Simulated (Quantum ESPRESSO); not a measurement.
# GaP (F-43m): phonons by level of theory, part 3 of 4

Wanted: the same phonon run on GaP (F-43m) at several levels.

Quantum ESPRESSO 7.5; DFT LDA, scalar-relativistic, plane waves, PseudoDojo norm-conserving pseudopotentials.

So far, gap on the k-mesh (eV): step 2 (a probe with smearing) 1.50; step 3 (relaxing the cell and atoms) 1.44; step 8 (relaxation, PBE, PseudoDojo NC) 1.56.

## Step 9: Self-consistent run for the response, PBE, PseudoDojo NC

Level of this step: DFT PBE, scalar-relativistic, plane waves, PseudoDojo norm-conserving pseudopotentials (Quantum ESPRESSO).

Contents of scf.in:

```
&control
   calculation = 'scf'
   prefix = 'x'
   outdir = './tmp'
   pseudo_dir = './pseudo'
   tprnfor = .true.
   tstress = .true.
/
&system
   ibrav = 2
   celldm(1) = 10.40910769
   nat = 2
   ntyp = 2
   ecutwfc = 80.0
   occupations = 'fixed'
   nbnd = 11
/
&electrons
   conv_thr = 1.0d-12
   mixing_beta = 0.7
   electron_maxstep = 100
/
ATOMIC_SPECIES
 Ga     69.7230  Ga.upf
 P      30.9738  P.upf
ATOMIC_POSITIONS crystal
 Ga     0.000000000   0.000000000   0.000000000
 P      0.250000000   0.250000000   0.250000000
K_POINTS automatic
 8 8 8 0 0 0
```

Command:

```
$ OMP_NUM_THREADS=1 mpirun -n 4 pw.x -nk 4 -in scf.in > scf.out
```

Log:

```text
[banners, grids, parts of the stress and lines that vanish by symmetry left out]
[banner, memory and clock lines left out]
Program PWSCF v.7.5

[...]
kinetic-energy cutoff     =      80.0000  Ry
     charge density cutoff     =     320.0000  Ry
     scf convergence threshold =      1.0E-12
[...]
Exchange-correlation= PBE
                           (   1   4   3   4   0   0   0)
[...]
24 Sym. Ops. (no inversion) found
[...]
number of k points=    29
[...]
End of self-consistent calculation
[...]
highest occupied, lowest unoccupied level (ev):     7.2042    8.7630
!    total energy              =    -166.85805821 Ry
[...]
convergence has been achieved in  12 iterations
[...]
atom    1 type  1   force =     0.00000000    0.00000000    0.00000000
     atom    2 type  2   force =    -0.00000000   -0.00000000    0.00000000
     Total force =     0.000000     Total SCF correction =     0.000000
[...]
total   stress  (Ry/bohr**3)                   (kbar)     P=       -0.24
[...]
XML data file, charge density, pseudopotentials, collected wavefunctions
```

Run time: 6.8 s. Hardware: 4 MPI ranks of INTEL XEON PLATINUM 8581C at 2.10GHz (Emerald Rapids), shared host; 26 s of CPU time.

Numbers from this step:

| Quantity | Value |
| --- | --- |
| pressure | -0.02400 GPa |

## Step 10: Linear response at Γ, PBE, PseudoDojo NC

It starts from a fresh copy of the ground state of step 9.

Contents of ph.in:

```
phonons
&inputph
   prefix = 'x'
   outdir = './tmp'
   fildyn = 'g.dyn'
   tr2_ph = 1.0d-18
   epsil = .true.
/
0.000000000000 0.000000000000 0.000000000000
```

Command:

```
$ OMP_NUM_THREADS=1 mpirun -n 4 ph.x -nk 4 -in ph.in > ph.out
```

Log:

```text
[banners, grids, parts of the stress and lines that vanish by symmetry left out]
[banner, memory and clock lines left out]
Program PHONON v.7.5

[...]
Exchange-correlation= PBE
                           (   1   4   3   4   0   0   0)
[...]
kinetic-energy cut-off    =      80.0000  Ry
     charge density cut-off    =     320.0000  Ry
     convergence threshold     =      1.0E-18
[...]
Exchange-correlation= PBE
                           (   1   4   3   4   0   0   0)
[...]
q = (   0.0000000   0.0000000   0.0000000 )
     25 Sym.Ops. (with q -> -q+G )
     G cutoff =  878.2482  (  27317 G-vectors)     FFT grid: ( 45, 45, 45)
     number of k points=    29
[...]
Mode symmetry, T_d (-43m)  point group:
[...]
Dielectric constant
[...]
End of electric fields calculation
          Dielectric constant in cartesian axis
          (      11.724634697       0.000000000       0.000000000 )
[...]
Ey  (        0.00000        2.19893       -0.00000 )
      Ez  (       -0.00000       -0.00000        2.19893 )
           atom    2  P     Mean Z*:       -2.30927
      Ex  (       -2.30927        0.00000        0.00000 )
      Ey  (        0.00000       -2.30927        0.00000 )
      Ez  (        0.00000        0.00000       -2.30927 )
          Effective charges Sum: Mean:       -0.11034
[...]
Effective charges (d Force / dE) in cartesian axis with asr applied:
           atom    1  Ga    Mean Z*:        2.25410
[...]
atom    2  P     Mean Z*:       -2.25410
[...]
q = (    0.000000000   0.000000000   0.000000000 )
[...]
freq (    1) =      -0.010514 [THz] =      -0.350698 [cm-1]
     freq (    2) =      -0.010514 [THz] =      -0.350698 [cm-1]
     freq (    3) =      -0.010514 [THz] =      -0.350698 [cm-1]
     freq (    4) =      10.339219 [THz] =     344.879212 [cm-1]
     freq (    5) =      10.339219 [THz] =     344.879212 [cm-1]
     freq (    6) =      10.339219 [THz] =     344.879212 [cm-1]
[...]
Mode symmetry, T_d (-43m)  point group:
     freq (   1-   3) =         -0.4  [cm-1]   --> T_2  G_15 P_4   I+R
     freq (   4-   6) =        344.9  [cm-1]   --> T_2  G_15 P_4   I+R
```

The job ended after 2 min (4 MPI ranks).

This step gave:

| Quantity | Value |
| --- | --- |
| miss of the charge sum rule | 0.1103 e |
| largest acoustic frequency at the zone centre before the sum rule | -0.35 cm⁻¹ |
| highest optical zone-centre mode (no LO-TO term) | 344.9 cm⁻¹ |
| lowest optical zone-centre mode | 344.9 cm⁻¹ |
| mean high-frequency dielectric constant | 11.72 |
| largest Born charge in size (third of the trace) | 2.309 e |

Born charge (rows field, columns displacement), before the sum rule (e), principal values of the symmetric part by kind of site:

```
atom  atoms with these values    low  middle   high   mean
 Ga1                        1   2.20    2.20   2.20   2.20
  P2                        1  -2.31   -2.31  -2.31  -2.31
```

In full for Ga1:

```
2.20 0.00 0.00
0.00 2.20 0.00
0.00 0.00 2.20
```

The acoustic modes at Γ come out as far as 0.3 cm⁻¹ from zero, where they should vanish, a small numerical error; the Born charges miss their sum rule by 0.11 e, too much: mesh or cutoff is short for the field response.

## Step 11: Zone-centre analysis, PBE, PseudoDojo NC

Contents of dynmat.in:

```
&input
   fildyn = 'g.dyn'
   asr = 'simple'
   fileig = 'dynmat.eig'
   lperm = .true.
/
```

Command:

```
$ dynmat.x -in dynmat.in > dynmat.out
```

Log:

```text
[banners, grids, parts of the stress and lines that vanish by symmetry left out]
[banner, memory and clock lines left out]
Program DYNMAT v.7.5

     Reading Dynamical Matrix from file g.dyn
     ...Force constants read
     ...epsilon and Z* read
     A direction for q was not specified:TO-LO splitting will be absent

     Polarizability (A^3 units)
     multiply by 0.218585 for Clausius-Mossotti correction
        35.657965    0.000000    0.000000
         0.000000   35.657965   -0.000000
[...]
IR activities are in (D/A)^2/amu units

# mode   [cm-1]    [THz]      IR
    1      0.00    0.0000    0.0000
    2      0.00    0.0000    0.0000
    3      0.00    0.0000    0.0000
    4    344.88   10.3393    5.4659
    5    344.88   10.3393    5.4659
    6    344.88   10.3393    5.4659

Electronic dielectric permittivity tensor (relative, adimensional)
[...]
... with zone-center polar mode contributions
[...]
0.000000   14.070421    0.000000
         0.000000    0.000000   14.070421
```

Elapsed: 0.56 s, on 1 thread.

Numbers from this step:

```yaml
mean_static_dielectric_constant: 14.07
```

Unit eigenvectors of the mass-weighted matrix after the sum rule; no LO-TO term. The modes at Γ (shares of kinetic energy by element, %):

```
mode  frequency (cm⁻¹)  symmetry  Ga %  P %
   1               0.0  acoustic    69   31
   2               0.0  acoustic    69   31
   3               0.0  acoustic    69   31
   4             344.9        T2    31   69
   5             344.9        T2    31   69
   6             344.9        T2    31   69
```

With PBE and PseudoDojo NC the highest optical mode lies at 345 cm⁻¹, -5.6 % from the first level, in a cell 6.9 % larger.

## Step 12: A frozen mode, PBE, PseudoDojo NC

The atoms are moved along one mode, by 0.015 Å at most in any Cartesian component, and the restoring forces give its frequency without the response code: a check of the response kernel of this functional.

Contents of frozen.in:

```
&control
   calculation = 'scf'
   prefix = 'x'
   outdir = './tmp'
   pseudo_dir = './pseudo'
   tprnfor = .true.
/
&system
   ibrav = 2
   celldm(1) = 10.40910769
   nat = 2
   ntyp = 2
   ecutwfc = 80.0
   occupations = 'fixed'
   nbnd = 11
/
&electrons
   conv_thr = 1.0d-11
   mixing_beta = 0.7
   electron_maxstep = 100
/
ATOMIC_SPECIES
 Ga     69.7230  Ga.upf
 P      30.9738  P.upf
ATOMIC_POSITIONS crystal
 Ga     0.001209735  -0.001209735  -0.001209735
 P      0.247276818   0.252723182   0.252723182
K_POINTS automatic
 8 8 8 0 0 0
```

Command:

```
$ OMP_NUM_THREADS=1 mpirun -n 4 pw.x -nk 4 -in frozen.in > frozen.out
```

Log:

```text
[banners, grids, parts of the stress and lines that vanish by symmetry left out]
[banner, memory and clock lines left out]
Program PWSCF v.7.5

     G-vector sticks info

     bravais-lattice index     =            2
     lattice parameter (alat)  =      10.4091  a.u.
     unit-cell volume          =     281.9555 (a.u.)^3
     number of atoms/cell      =            2
     number of atomic types    =            2
     number of electrons       =        18.00
     number of Kohn-Sham states=           11
     kinetic-energy cutoff     =      80.0000  Ry
     charge density cutoff     =     320.0000  Ry
     scf convergence threshold =      1.0E-11
     mixing beta               =       0.7000
     number of iterations used =            8  plain     mixing
     Exchange-correlation= PBE
                           (   1   4   3   4   0   0   0)

     celldm(1)=  10.409108  celldm(2)=   0.000000  celldm(3)=   0.000000
     celldm(4)=   0.000000  celldm(5)=   0.000000  celldm(6)=   0.000000

     crystal axes: (cart. coord. in units of alat)
               a(1) = (  -0.500000   0.000000   0.500000 )
               a(2) = (   0.000000   0.500000   0.500000 )
               a(3) = (  -0.500000   0.500000   0.000000 )

     reciprocal axes: (cart. coord. in units 2 pi/alat)
               b(1) = ( -1.000000 -1.000000  1.000000 )
               b(2) = (  1.000000  1.000000  1.000000 )
               b(3) = ( -1.000000  1.000000 -1.000000 )

     PseudoPot. # 1 for Ga read from file:
     ./pseudo/Ga.upf
     Pseudo is Norm-conserving + core correction, Zval = 13.0
     Using radial grid of 1902 points,  6 beta functions with:
                l(1) =   0
                l(2) =   0
                l(3) =   1
                l(4) =   1
                l(5) =   2
                l(6) =   2

     PseudoPot. # 2 for P  read from file:
     ./pseudo/P.upf
     Pseudo is Norm-conserving + core correction, Zval =  5.0
     Using radial grid of 1298 points,  6 beta functions with:
                l(1) =   0
                l(2) =   0
                l(3) =   1
                l(4) =   1
                l(5) =   2
                l(6) =   2

     atomic species   valence    mass     pseudopotential
     Ga               13.00    69.72300     Ga( 1.00)
     P                 5.00    30.97380     P ( 1.00)

      4 Sym. Ops. (no inversion) found

   Cartesian axes

     site n.     atom                  positions (alat units)
         1        Ga     tau(   1) = (   0.0000000  -0.0012097   0.0000000  )
         2        P      tau(   2) = (  -0.2500000   0.2527232   0.2500000  )

     number of k points=    95
                       cart. coord. in units 2pi/alat
        k(    1) = (   0.0000000   0.0000000   0.0000000), wk =   0.0039062
        k(    2) = (  -0.1250000   0.1250000  -0.1250000), wk =   0.0156250
        k(    3) = (  -0.2500000   0.2500000  -0.2500000), wk =   0.0156250
        [... further k-points left out ...]

     Dense  grid:    27317 G-vectors     FFT dimensions: (  45,  45,  45)

     Initial potential from superposition of free atoms

     starting charge      17.9972, renormalised to      18.0000
     Starting wfcs are   13 randomized atomic wfcs

     per-process dynamical memory:    36.7 Mb

     Self-consistent Calculation

     iteration #  1     ecut=    80.00 Ry     beta= 0.70
     Davidson diagonalization with overlap
     ethr =  1.00E-02,  avg # of iterations =  3.7

     Threshold (ethr) on eigenvalues was too large:
     Diagonalizing with lowered threshold

     Davidson diagonalization with overlap
     ethr =  3.98E-04,  avg # of iterations =  1.9

     total energy              =    -166.83856073 Ry
     estimated scf accuracy    <       0.07204423 Ry

     iteration #  2     ecut=    80.00 Ry     beta= 0.70
     Davidson diagonalization with overlap
     ethr =  4.00E-04,  avg # of iterations =  2.1

     total energy              =    -166.85482599 Ry
     estimated scf accuracy    <       0.01577029 Ry

     iteration #  3     ecut=    80.00 Ry     beta= 0.70
     Davidson diagonalization with overlap
     ethr =  8.76E-05,  avg # of iterations =  2.5

     total energy              =    -166.85785062 Ry
     estimated scf accuracy    <       0.00047232 Ry

     iteration #  4     ecut=    80.00 Ry     beta= 0.70
     Davidson diagonalization with overlap
     ethr =  2.62E-06,  avg # of iterations =  5.6

     total energy              =    -166.85788625 Ry
     estimated scf accuracy    <       0.00004763 Ry

     iteration #  5     ecut=    80.00 Ry     beta= 0.70
     Davidson diagonalization with overlap
     c_bands:  1 eigenvalues not converged
     ethr =  2.65E-07,  avg # of iterations =  2.3

     total energy              =    -166.85789583 Ry
     estimated scf accuracy    <       0.00000067 Ry

     iteration #  6     ecut=    80.00 Ry     beta= 0.70
     Davidson diagonalization with overlap
     c_bands:  1 eigenvalues not converged
     ethr =  3.71E-09,  avg # of iterations =  4.9

     total energy              =    -166.85789643 Ry
     estimated scf accuracy    <       0.00000014 Ry

     iteration #  7     ecut=    80.00 Ry     beta= 0.70
     Davidson diagonalization with overlap
     ethr =  7.51E-10,  avg # of iterations =  2.0

     total energy              =    -166.85789646 Ry
     estimated scf accuracy    <          5.6E-09 Ry

     iteration #  8     ecut=    80.00 Ry     beta= 0.70
     Davidson diagonalization with overlap
     ethr =  3.13E-11,  avg # of iterations =  3.8

     total energy              =    -166.85789646 Ry
     estimated scf accuracy    <          1.6E-09 Ry

     iteration #  9     ecut=    80.00 Ry     beta= 0.70
     Davidson diagonalization with overlap
     ethr =  9.07E-12,  avg # of iterations =  2.0

     total energy              =    -166.85789646 Ry
     estimated scf accuracy    <          1.3E-10 Ry

     iteration # 10     ecut=    80.00 Ry     beta= 0.70
     Davidson diagonalization with overlap
     ethr =  7.34E-13,  avg # of iterations =  3.5

     total energy              =    -166.85789646 Ry
     estimated scf accuracy    <          2.4E-11 Ry

     iteration # 11     ecut=    80.00 Ry     beta= 0.70
     Davidson diagonalization with overlap
     ethr =  1.34E-13,  avg # of iterations =  1.7

     End of self-consistent calculation

          k = 0.0000 0.0000 0.0000 (  3479 PWs)   bands (ev):

    -7.3159  -7.3116  -7.3061  -7.2232  -7.2230  -5.0555   7.1387   7.2051
     7.2673   8.7630  11.0674

          k =-0.1250 0.1250-0.1250 (  3416 PWs)   bands (ev):

    -7.3263  -7.3080  -7.3019  -7.2232  -7.2232  -4.8613   5.5422   6.9616
     7.0451   9.4881  11.4025

     [... levels at further k-points left out ...]

     highest occupied, lowest unoccupied level (ev):     7.2673    8.7539

!    total energy              =    -166.85789646 Ry
     estimated scf accuracy    <          4.1E-12 Ry

     The total energy is the sum of the following terms:
     one-electron contribution =     -78.19925604 Ry
     hartree contribution      =      52.80145136 Ry
     xc contribution           =     -45.99580173 Ry
     ewald contribution        =     -95.46429006 Ry

     convergence has been achieved in  11 iterations

     Forces acting on atoms (cartesian axes, Ry/au):

     atom    1 type  1   force =     0.00000000    0.00790069    0.00000000
     atom    2 type  2   force =    -0.00000000   -0.00790069   -0.00000000

     Total force =     0.011173     Total SCF correction =     0.000000

     XML data file, charge density, pseudopotentials, collected wavefunctions
```

Wall time 15 s (4 MPI ranks); 59 s of CPU time.

This step gave:

```yaml
gap_on_the_k_mesh: 1.487 eV
frequency_from_the_forces: 344.8 cm⁻¹
frequency_from_linear_response: 344.9 cm⁻¹
```

The forces give 344.8 cm⁻¹ against 344.9 cm⁻¹ from linear response after the sum rule.

## Step 13: Relaxing the cell and atoms, vdW-DF-cx, GBRV ultrasoft

The potential files change with the level, under the same file names as before; they were made for another functional, which input_dft overrides.

This step: DFT vdW-DF-cx, scalar-relativistic, plane waves, GBRV ultrasoft pseudopotentials (Quantum ESPRESSO 7.5).

Contents of relax.in:

```
&control
   calculation = 'vc-relax'
   prefix = 'x'
   outdir = './tmp'
   pseudo_dir = './pseudo'
   tprnfor = .true.
   tstress = .true.
   forc_conv_thr = 2.0d-05
   etot_conv_thr = 1.0d-07
   nstep = 40
/
&system
   ibrav = 2
   celldm(1) = 10.18082738
   nat = 2
   ntyp = 2
   ecutwfc = 54
   ecutrho = 324.0
   input_dft = 'vdw-df-cx'
   occupations = 'fixed'
   nbnd = 14
/
&electrons
   conv_thr = 1.0d-11
   mixing_beta = 0.7
   electron_maxstep = 100
/
&ions
/
&cell
   press_conv_thr = 0.2
/
ATOMIC_SPECIES
 Ga     69.7230  Ga.upf
 P      30.9738  P.upf
ATOMIC_POSITIONS crystal
 Ga     0.000000000   0.000000000   0.000000000
 P      0.250000000   0.250000000   0.250000000
K_POINTS automatic
 8 8 8 0 0 0
```

Command:

```
$ OMP_NUM_THREADS=1 mpirun -n 4 pw.x -nk 4 -in relax.in > relax.out
```

Log:

```text
[banners, grids, parts of the stress and lines that vanish by symmetry left out]
[banner, memory and clock lines left out]
Program PWSCF v.7.5

[...]
Exchange-correlation= VDW-DF-CX
                           (   1   4  27   0   1   0   0)
[...]
kinetic-energy cutoff     =      54.0000  Ry
     charge density cutoff     =     324.0000  Ry
     scf convergence threshold =      1.0E-11
[...]
energy convergence thresh.=      1.0E-07
     force convergence thresh. =      2.0E-05
     press convergence thresh. =      2.0E-01
     Exchange-correlation= VDW-DF-CX
                           (   1   4  27   0   1   0   0)
[...]
24 Sym. Ops. (no inversion) found
[...]
number of k points=    29
[...]
End of self-consistent calculation
[...]
highest occupied, lowest unoccupied level (ev):     8.1422    9.6440
[...]
kinetic-energy cutoff     =      54.0000  Ry
     charge density cutoff     =     324.0000  Ry
     scf convergence threshold =      1.0E-13
[...]
press convergence thresh. =      2.0E-01
     Exchange-correlation= VDW-DF-CX
                           (   1   4  27   0   1   0   0)
[...]
24 Sym. Ops. (no inversion) found
[...]
number of k points=    29
[...]
End of self-consistent calculation
[...]
highest occupied, lowest unoccupied level (ev):     7.6947    9.2501
!    total energy              =    -430.22188400 Ry
[...]
convergence has been achieved in  19 iterations
[...]
atom    1 type  1   force =     0.00000000    0.00000000   -0.00000000
     atom    2 type  2   force =     0.00000000    0.00000000    0.00000000
     Total force =     0.000000     Total SCF correction =     0.000000
[...]
total   stress  (Ry/bohr**3)                   (kbar)     P=        0.27
[...]
XML data file, charge density, pseudopotentials, collected wavefunctions
```

Run time: 50 s. Hardware: 4 MPI ranks.

Step by step:

```
step  energy less that of the first step (eV)  largest force (eV/Å)  pressure (GPa)  volume (Å³)
   1                                   0.0000                0.0000            2.99        39.09
   2                                  -0.0085                0.0000            1.56        39.69
   3                                  -0.0119                0.0000            0.10        40.36
   4                                  -0.0119                0.0000            0.00        40.40
   5                                  -0.0119                0.0000            0.00        40.41
   6                                  -0.0124                0.0000            0.03        40.41
```

```
conventional cell, symmetrised  before  after  change
                         a (Å)   5.387  5.447  +1.1 %
                         b (Å)   5.387  5.447  +1.1 %
                         c (Å)   5.387  5.447  +1.1 %
              volume (Å³/atom)   19.55  20.20  +3.4 %
```

Final coordinates:

```cif
data_structure
_symmetry_space_group_name_H-M 'P 1'
_symmetry_Int_Tables_number 1
_cell_length_a 3.8517
_cell_length_b 3.8517
_cell_length_c 3.8517
_cell_angle_alpha 60.000
_cell_angle_beta 60.000
_cell_angle_gamma 60.000
_cell_volume 40.41
loop_
_atom_site_label
_atom_site_type_symbol
_atom_site_fract_x
_atom_site_fract_y
_atom_site_fract_z
_atom_site_occupancy
Ga1 Ga 0.00000 0.00000 0.00000 1
P2 P 0.25000 0.25000 0.25000 1
```

Numbers from this step:

```yaml
volume_per_atom: 20.20 Å³
pressure: 0.02700 GPa
gap_on_the_k_mesh: 1.555 eV
```

The volume changes by +3.4 % from the cell with which this run began.

[end of part 3 of 4]

[Host names and launcher messages were left out of these logs when they were recorded.]

[Logs are printed without paths, hosts, clocks, repeated set-up lines and the standing remarks that a program may print on its own settings, such as how far it seeks lower states.]

[Hosts, paths, dates, database ids (printed as entryN), source tags and the programs' standing remarks are cut or masked in the printed files.]
